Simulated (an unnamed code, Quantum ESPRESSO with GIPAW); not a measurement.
# 19F and 7Li NMR of BaLiF3, calculated

Aim: the magnetic shielding tensor of every site in BaLiF3 and the field gradients at its nuclei.

What was measured: 19F isotropic shift -98.2 ppm, in “NMR parameters in alkali, alkaline earth and rare earth fluorides from first principle calculations” (2011; arXiv:1105.1645), quoting earlier work. Shifts are on the scales named with the reference lines below.

Program: Quantum ESPRESSO with GIPAW 8.0dev (patched build). Level of theory: DFT, PBE, plane-wave PAW (pslibrary 1.0.0 recipes), scalar-relativistic, GIPAW; a patched development version of the program. Results are calculated unless marked as measured.

### 1. Starting point

It takes space group Pm-3m (No. 221, cubic). Conventional cell: a = 3.989 Å, b = 3.989 Å, c = 3.989 Å, α = 90.00°, β = 90.00°, γ = 90.00°. Ba has 12 F at 2.82 Å nearest. Nearest to F lie 2 Li at 1.99 Å and 4 Ba at 2.82 Å. Nearest to Li lie 6 F at 1.99 Å. Farther neighbours and most contacts between anions are not listed.

The cell is a computed entry of the Materials Project.

### 2. The SCF step

The shielding is a linear response of the occupied states, which this run provides. It is converged far beyond what an energy needs, since the response uses the wavefunctions themselves. No empty states are asked for: the response is solved without them. The mesh has a spacing of 0.40 Å⁻¹ at most. The PAW files were made with ld1.x from the pslibrary 1.0.0 recipes, with GIPAW reconstruction switched on.

File scf.in:

```
&control
  calculation = 'scf'
  prefix = 'x'
  outdir = './tmp/'
  pseudo_dir = './'
/
&system
  ibrav = 0
  nat = 5
  ntyp = 3
  ecutwfc = 55
  ecutrho = 330
  nbnd = 17
/
&electrons
  conv_thr = 1.0d-10
  mixing_beta = 0.7
  electron_maxstep = 100
/
ATOMIC_SPECIES
  Ba 137.327 Ba.pbe-spn-kjpaw_psl.1.0.0-gipaw.UPF
  F 18.998 F.pbe-n-kjpaw_psl.1.0.0-gipaw.UPF
  Li 6.940 Li.pbe-sl-kjpaw_psl.1.0.0-gipaw.UPF
CELL_PARAMETERS angstrom
  3.98858164 0.00000000 0.00000000
  0.00000000 3.98858164 0.00000000
  0.00000000 0.00000000 3.98858164
ATOMIC_POSITIONS crystal
  Ba 0.00000000 0.00000000 0.00000000
  F 0.50000000 0.00000000 0.50000000
  F 0.50000000 0.50000000 0.00000000
  F 0.00000000 0.50000000 0.50000000
  Li 0.50000000 0.50000000 0.50000000
K_POINTS automatic
  4 4 4 1 1 1
```

The run is started by

```console
$ mpirun -np 2 pw.x -nk 2 -in scf.in > scf.out
```

The log of the run:

```text
[...]
as large as its charge; the limit is 4.5
     Functions over the limit replaced by smooth ones with the moment of the charge, as mend_augmentation asks: 4
     This moves results (see INPUT_PW). Waves and levels in the save fit builds from 8.0dev_s219 on
     using ibrav=0 with symmetry is DISCOURAGED, use correct ibrav instead

     bravais-lattice index     =            0
     lattice parameter (alat)  =       7.5373  a.u.
     unit-cell volume          =     428.2053 (a.u.)^3
     number of atoms/cell      =            5
     number of atomic types    =            3
     number of electrons       =        34.00
     number of Kohn-Sham states=           17
     kinetic-energy cutoff     =      55.0000  Ry
     charge density cutoff     =     330.0000  Ry
     scf convergence threshold =      1.0E-10
     mixing beta               =       0.7000
     number of iterations used =            8  plain     mixing
     Exchange-correlation= SLA-PW-PBX-PBC
                           (   1   4   3   4   0   0   0)
[...]
Ba               10.00   137.32700     Ba( 1.00)
     F                 7.00    18.99800     F ( 1.00)
     Li                3.00     6.94000     Li( 1.00)

     48 Sym. Ops., with inversion, found
[...]
number of k points=     4
[...]
Dense  grid:    43387 G-vectors     FFT dimensions: (  45,  45,  45)

     Smooth grid:    23583 G-vectors     FFT dimensions: (  36,  36,  36)

     Check: negative core charge=   -0.000002

     Initial potential from superposition of free atoms

     starting charge      33.9784, renormalised to      34.0000
     Starting wfcs are   22 randomized atomic wfcs

     Self-consistent Calculation

     iteration #  1     ecut=    55.00 Ry     beta= 0.70
     Davidson diagonalization with overlap
     ethr =  1.00E-02,  avg # of iterations =  1.5

     total energy              =    -629.83853785 Ry
     estimated scf accuracy    <       0.54398993 Ry

     iteration #  2     ecut=    55.00 Ry     beta= 0.70
     Davidson diagonalization with overlap
     ethr =  1.60E-03,  avg # of iterations =  3.2

     total energy              =    -630.00379293 Ry
     estimated scf accuracy    <       0.60626729 Ry

     iteration #  3     ecut=    55.00 Ry     beta= 0.70
     Davidson diagonalization with overlap
     ethr =  1.60E-03,  avg # of iterations =  2.0

     total energy              =    -630.11499537 Ry
     estimated scf accuracy    <       0.00330634 Ry

[...]
total energy              =    -630.11956691 Ry
[...]
iteration # 14     ecut=    55.00 Ry     beta= 0.70
     Davidson diagonalization with overlap
     ethr =  1.16E-11,  avg # of iterations =  3.5

     total energy              =    -630.11956691 Ry
     estimated scf accuracy    <          4.6E-10 Ry

     iteration # 15     ecut=    55.00 Ry     beta= 0.70
     Davidson diagonalization with overlap
     ethr =  1.35E-12,  avg # of iterations =  4.0

     End of self-consistent calculation
     [one-electron energies left out]

!    total energy              =    -630.11956691 Ry
     total all-electron energy =    -16886.450715 Ry
     estimated scf accuracy    <          9.1E-12 Ry

     The total energy is the sum of the following terms:
     one-electron contribution =     -62.78810526 Ry
     hartree contribution      =      53.68673914 Ry
     xc contribution           =     -53.09244486 Ry
     ewald contribution        =    -159.53562434 Ry
     one-center paw contrib.   =    -408.39013157 Ry

     convergence has been achieved in  15 iterations
[...]
JOB DONE.
```

Run time: 9.6 s. Hardware: 2 MPI ranks of Arm Neoverse V2, shared host; peak memory 0.31 GiB.

It converged in 15 cycles to an estimated accuracy of 9e-12 Ry, on 4 irreducible k-points.

### 3. Shieldings

A uniform field breaks periodicity, so gipaw.x applies it as a wave of small q and takes the limit. It solves for the first-order states, builds the induced current and gets the field at each nucleus by Biot–Savart; the PAW spheres add what the smooth waves miss near the nuclei. pawproj makes the reconstruction use the PAW data sets' own projectors.

File nmr.in:

```
&inputgipaw
  job = 'nmr'
  prefix = 'x'
  tmp_dir = './tmp/'
  restart_mode = 'from_scratch'
  verbosity = 'low'
  q_gipaw = 0.01
  spline_ps = .true.
  conv_threshold = 1.0d-14
  use_nmr_macroscopic_shape = .true.
  pawproj(1) = .true.
  pawproj(2) = .true.
  pawproj(3) = .true.
/
```

The run is started by

```console
$ mpirun -np 2 gipaw.x -nk 2 -in nmr.in > nmr.out
```

The log of the run:

```text
[banner, memory and clock lines left out]
[a note of our patched build left out]

     Parallelizing q-star over 1 images

     IMPORTANT: XC functional enforced from input :
     Exchange-correlation= PBE
                           (   1   4   3   4   0   0   0)
     Any further DFT definition will be discarded
     Please, verify this is what you really want

     In Ba.pbe-spn-kjpaw_psl.1.0.0-gipaw.UPF the largest augmentation function (projectors 4 and 5, L = 2) is 15.9 times
     as large as its charge; the limit is 4.5
     Functions over the limit replaced by smooth ones with the moment of the charge, as in the saved run: 4

     Check: negative core charge=   -0.000002
[...]
projs nearly linearly dependent: l=0  n1,n2= 1, 2  s=  0.99046270
[...]
alpha_pv=     81.4354 eV

     spline_ps is .false., expect some extrapolation errors

     q-space interpolation up to    66.00 Rydberg

     GIPAW job: nmr
     NMR macroscopic correction: yes
             0.6667          0.0000          0.0000
             0.0000          0.6667          0.0000
             0.0000          0.0000          0.6667
[...]
Computing the magnetic susceptibility     isolve=0    ethr=  0.1000E-13
     Starting from scratch
     k-point #    1 of     2      pool #  1    cpu time:       1.7
[...]
cdiaghg: 6 of 35 basis vectors are nearly dependent and left out; further cases are not reported
     cdiaghg: 6 of 35 basis vectors are nearly dependent and left out; further cases are not reported

     End of magnetic susceptibility calculation

     f-sum rule (1st term):
           -31.6417          0.0000          0.0000
             0.0000        -31.6417          0.0000
             0.0000          0.0000        -31.6417

     f-sum rule (2nd term):
            -0.8110          0.0000          0.0000
             0.0000         -0.8110          0.0000
             0.0000          0.0000         -0.8110

     f-sum rule (should be   -32.4433):
           -32.4527          0.0000          0.0000
             0.0000        -32.4527          0.0000
             0.0000          0.0000        -32.4527

[... susceptibilities left out ...]
     Contributions to the NMR chemical shifts: -------------------------------

     Macroscopic shape contribution in ppm:                   10.01
            10.0122         -0.0000         -0.0000
            -0.0000         10.0122         -0.0000
            -0.0000         -0.0000         10.0122

     Core contribution in ppm:

     Atom  1  Ba  pos: (  0.000000  0.000000  0.000000)  core sigma:        6129.78
     Atom  2  F   pos: (  0.500000  0.000000  0.500000)  core sigma:         306.42
     Atom  3  F   pos: (  0.500000  0.500000  0.000000)  core sigma:         306.42
     Atom  4  F   pos: (  0.000000  0.500000  0.500000)  core sigma:         306.42
     Atom  5  Li  pos: (  0.500000  0.500000  0.500000)  core sigma:           0.00

     Bare contribution in ppm:

     Atom  1  Ba  pos: (  0.000000  0.000000  0.000000)  bare sigma:         104.19
[...]
Atom  2  F   pos: (  0.500000  0.000000  0.500000)  bare sigma:          76.39
[...]
Atom  3  F   pos: (  0.500000  0.500000  0.000000)  bare sigma:          76.39
[...]
Atom  4  F   pos: (  0.000000  0.500000  0.500000)  bare sigma:          76.39
[...]
Atom  5  Li  pos: (  0.500000  0.500000  0.500000)  bare sigma:          10.20
[...]
Diamagnetic contribution in ppm:

     Atom  1  Ba  pos: (  0.000000  0.000000  0.000000)  dia sigma:         -38.70
[...]
Atom  2  F   pos: (  0.500000  0.000000  0.500000)  dia sigma:          43.05
[...]
Atom  3  F   pos: (  0.500000  0.500000  0.000000)  dia sigma:          43.05
[...]
Atom  4  F   pos: (  0.000000  0.500000  0.500000)  dia sigma:          43.05
[...]
Atom  5  Li  pos: (  0.500000  0.500000  0.500000)  dia sigma:          70.57
[...]
Paramagnetic contribution in ppm:

     Atom  1  Ba  pos: (  0.000000  0.000000  0.000000)  para sigma:       -3326.09
[...]
Atom  2  F   pos: (  0.500000  0.000000  0.500000)  para sigma:         107.38
[...]
Atom  3  F   pos: (  0.500000  0.500000  0.000000)  para sigma:         107.38
[...]
Atom  4  F   pos: (  0.000000  0.500000  0.500000)  para sigma:         107.38
[...]
Atom  5  Li  pos: (  0.500000  0.500000  0.500000)  para sigma:          -1.49
[...]
Paramagnetic US occ-occ contribution in ppm:

     Atom  1  Ba  pos: (  0.000000  0.000000  0.000000)  para_oo sigma:          -9.95
[...]
Atom  2  F   pos: (  0.500000  0.000000  0.500000)  para_oo sigma:           0.61
[...]
Atom  3  F   pos: (  0.500000  0.500000  0.000000)  para_oo sigma:           0.61
[...]
Atom  4  F   pos: (  0.000000  0.500000  0.500000)  para_oo sigma:           0.61
[...]
Atom  5  Li  pos: (  0.500000  0.500000  0.500000)  para_oo sigma:          -0.01
[...]
Paramagnetic US L_R Q_R contribution in ppm:

     Atom  1  Ba  pos: (  0.000000  0.000000  0.000000)  para_lq sigma:        2390.44
[...]
Atom  2  F   pos: (  0.500000  0.000000  0.500000)  para_lq sigma:        -303.55
[...]
Atom  3  F   pos: (  0.500000  0.500000  0.000000)  para_lq sigma:        -303.55
[...]
Atom  4  F   pos: (  0.000000  0.500000  0.500000)  para_lq sigma:        -303.55
[...]
Atom  5  Li  pos: (  0.500000  0.500000  0.500000)  para_lq sigma:          -0.26
[...]
Total NMR chemical shifts in ppm: ---------------------------------------
     (adopting the Simpson convention for anisotropy and asymmetry)-----------

     Atom  1  Ba  pos: (  0.000000  0.000000  0.000000)  Total sigma:        5259.69
          5259.6905         -0.0000          0.0000
            -0.0000       5259.6905          0.0000
             0.0000          0.0000       5259.6905

     Ba      1    anisotropy:     -0.00    eta:    0.0000
[...]
Atom  2  F   pos: (  0.500000  0.000000  0.500000)  Total sigma:         240.31
           283.3505         -0.0000          0.0000
            -0.0000        154.2190         -0.0000
             0.0000         -0.0000        283.3505

     F       2    anisotropy:   -129.13    eta:    0.0000
[...]
Atom  3  F   pos: (  0.500000  0.500000  0.000000)  Total sigma:         240.31
[... its tensor is left out ...]
     Atom  4  F   pos: (  0.000000  0.500000  0.500000)  Total sigma:         240.31
[... its tensor is left out ...]
     Atom  5  Li  pos: (  0.500000  0.500000  0.500000)  Total sigma:          89.02
            89.0228          0.0000         -0.0000
             0.0000         89.0228         -0.0000
            -0.0000          0.0000         89.0228

     Li      5    anisotropy:      0.00    eta:    0.0000
[...]
```

Elapsed: 38 s, on 2 MPI ranks; peak memory 0.26 GiB; 76 s of CPU time.

The f-sum rule is met to 0.0094 of 32.4 (0.03 %). Converged shieldings require that this miss be small, but a small miss does not prove them. This build smooths some augmentation functions of the files as it reads them, which, it says, moves results; by how much was not measured here.

From the symmetric part of each tensor, with principal values σ11 ≤ σ22 ≤ σ33: σ_iso is their mean, the span is σ33 − σ11 and the skew 3(σ_iso − σ22)/span. (gipaw.x prints an anisotropy in another convention.)

```
site  atom no.  atoms in cell  σ_iso (ppm)  span (ppm)   skew
  Ba         1              1         5250           0      -
   F         2              3        230.3       129.1  -1.00
  Li         5              1        79.01        0.00      -
```

The printed totals hold a macroscopic shape term of 10.0 ppm, which is taken off the shieldings here and below (some reference lines add a sphere's term back, as they say). It is the term of a spherical sample, from the valence susceptibility, a rough estimate, since the susceptibility converges slowly and lacks part of the PAW terms. Differences within the crystal don't depend on it, but shieldings of different compounds can't be compared to better than a few ppm without it.

Ba and Li sit on cubic site symmetry, where the tensor must be isotropic. An axis of order three or more runs through F, so two principal values coincide and the skew is ±1. In this run the largest span is that of F (site symmetry 4/mmm), with principal values 144.2, 273.3 and 273.3 ppm.

How the isotropic values are made up (ppm). The core part is that of the free atom's core; bare is the current of the smooth valence states; the last two are what the PAW spheres add to the diamagnetic and the paramagnetic current:

```csv
site,core,bare,"reconstruction, dia","reconstruction, para"
Ba,6129.8,104.2,-38.7,-945.6
F,306.4,76.4,43.0,-195.6
Li,0.0,10.2,70.6,-1.8
```

The quadrupolar nuclei (7Li and 137Ba) sit on sites where the field gradient vanishes by symmetry, so they have no quadrupolar coupling.

### 4. From shieldings to shifts

Spectra are read against a reference compound, and shifts rise as shieldings fall. A slope other than one corrects for the functional's tendency to overstate or understate differences of shielding. For ¹H and ⁷Li, with little paramagnetic shielding, slope and scatter come mostly from geometry, vibration and the shape term.

Reference lines, from the same functional and files: 19F: δ = (115.5 − σ) / 1.179, zero at CFCl3, fitted to 7 measured values, from BaF2, CdF2, KF, LiF, MgF2, NaF and ZnF2, with a scatter of 6.5 ppm r.m.s. (CaF2 fall off this line, as semilocal functionals put their cations' empty d or f shells too low, and are left out), on σ without the shape term; 7Li: δ = (88.06 − σ), zero at aqueous Li+, fitted to 5 measured values, from Li2O, Li2S, LiBr, LiCl and LiF, with a scatter of 1.1 ppm r.m.s., with σ taken with the shape term of a sphere (10.0 ppm here). Kinds of site that fitted badly were split off after the misses were seen, so the scatter is that of the points kept.

Covalently bonded atoms count as neighbours within 1.18 times the sum of their radii. Otherwise a cation's neighbours lie within 1.2 times its shortest bond (1.3 for large cations, each anion's radius taken off where they differ), and an anion's are the cations that count it.

| site | atom no. | atoms in cell | surroundings | bonds (Å) | δ_iso (ppm) |
| --- | --- | --- | --- | --- | --- |
| Ba | 1 | 1 | BaF12 | 2.820 | - |
| F | 2 | 3 | bound to Li2Ba4 | 1.99 to 2.82 | -97.3 |
| Li | 5 | 1 | LiF6 | 1.994 | -0.96 |

Simulated spectrum: 19F MAS at 100 kHz, 20 T (801.6 MHz), lines broadened by 2 ppm; rigid lattice, with dipolar and J couplings left out. Lines over 1.5 % of the strongest (ppm: area): 27.4: 0.02, -97.3: 1.00, -222.1: 0.03. Spinning sidebands lie 124.8 ppm apart.

Simulated spectrum, 7Li fast MAS, 16.4 T (271.4 MHz), lines broadened by 0.5 ppm; rigid lattice, with dipolar and J couplings and satellite transitions left out: a single narrow line at -0.96 ppm.

### 5. Cost against result

Each row names what was changed: another cutoff tests the basis; another q tests the long-wave limit.

Changes of σ_iso (ppm) against the run above (PBE, cutoffs 55 and 330 Ry, mesh 4×4×4, 95 s). Times are CPU times of pw.x and gipaw.x together, on 2 MPI ranks of Arm Neoverse V2, shared host; on a shared host they are rough. A run is marked as doubtful where the f-sum miss passes 0.015 electrons, or that much for each three atoms in larger cells (with Tl, Pb, Hg, Bi or Sn a third of that, or a mesh spacing over 0.26 Å⁻¹), or where the susceptibility is unphysically large.

```
                                      run  CPU time  f-sum miss    Ba     F     Li
           cutoffs 35 and 330 Ry (marked)      61 s        0.12  +3.4  +4.7  +0.16
                            q_gipaw 0.003      95 s      0.0094  -0.0  -0.0  -0.00
cutoffs 45 and 330 Ry (coarse on purpose)      91 s      0.0071  +0.2  -0.4  +0.05
```

The largest move is +4.7 ppm, on F, from cutoffs 35 and 330 Ry.

### 6. Calculated and measured

```csv
quantity,site,measured,calculated,difference
19F isotropic shift (ppm),F,-98.2,-97.3,+0.9
```

### 7. Results

| Quantity | Value |
| --- | --- |
| 19F shift | -97.3 ppm |
| 7Li shift | -0.96 ppm |
| 137Ba shielding without shape term | 5250 ppm |

19F has one site (bound to Li2Ba4), with isotropic shift -97.3 ppm. 7Li has one site (LiF6), with isotropic shift -0.96 ppm. Verdict on the shifts: 19F good, missed by 0.86 ppm at most, within the scatter of its line. A finer mesh and a higher cutoff were not carried through on these files. Spin-orbit coupling is missing, which matters for Ba. The scalar-relativistic files are used with non-relativistic response operators, which weighs most on the heavy atoms' own shieldings. This build of gipaw.x prints that it is not audited and that its numbers are no references by themselves. It also reports spline_ps as false although the input sets it; why was not traced.

[Banner, clock, file and message-heading lines were taken out of the pw.x and gipaw.x logs.]

[Logs are printed without paths, hosts, clocks, repeated set-up lines and the standing remarks that a program may print on its own settings, such as how far it seeks lower states.]

[Hosts, paths, dates, database ids (printed as entryN), source tags and the programs' standing remarks are cut or masked in the printed files.]

[Where no reference line passes its bar on scatter, no shift is given, so a measured shift of this compound may stand uncompared.]
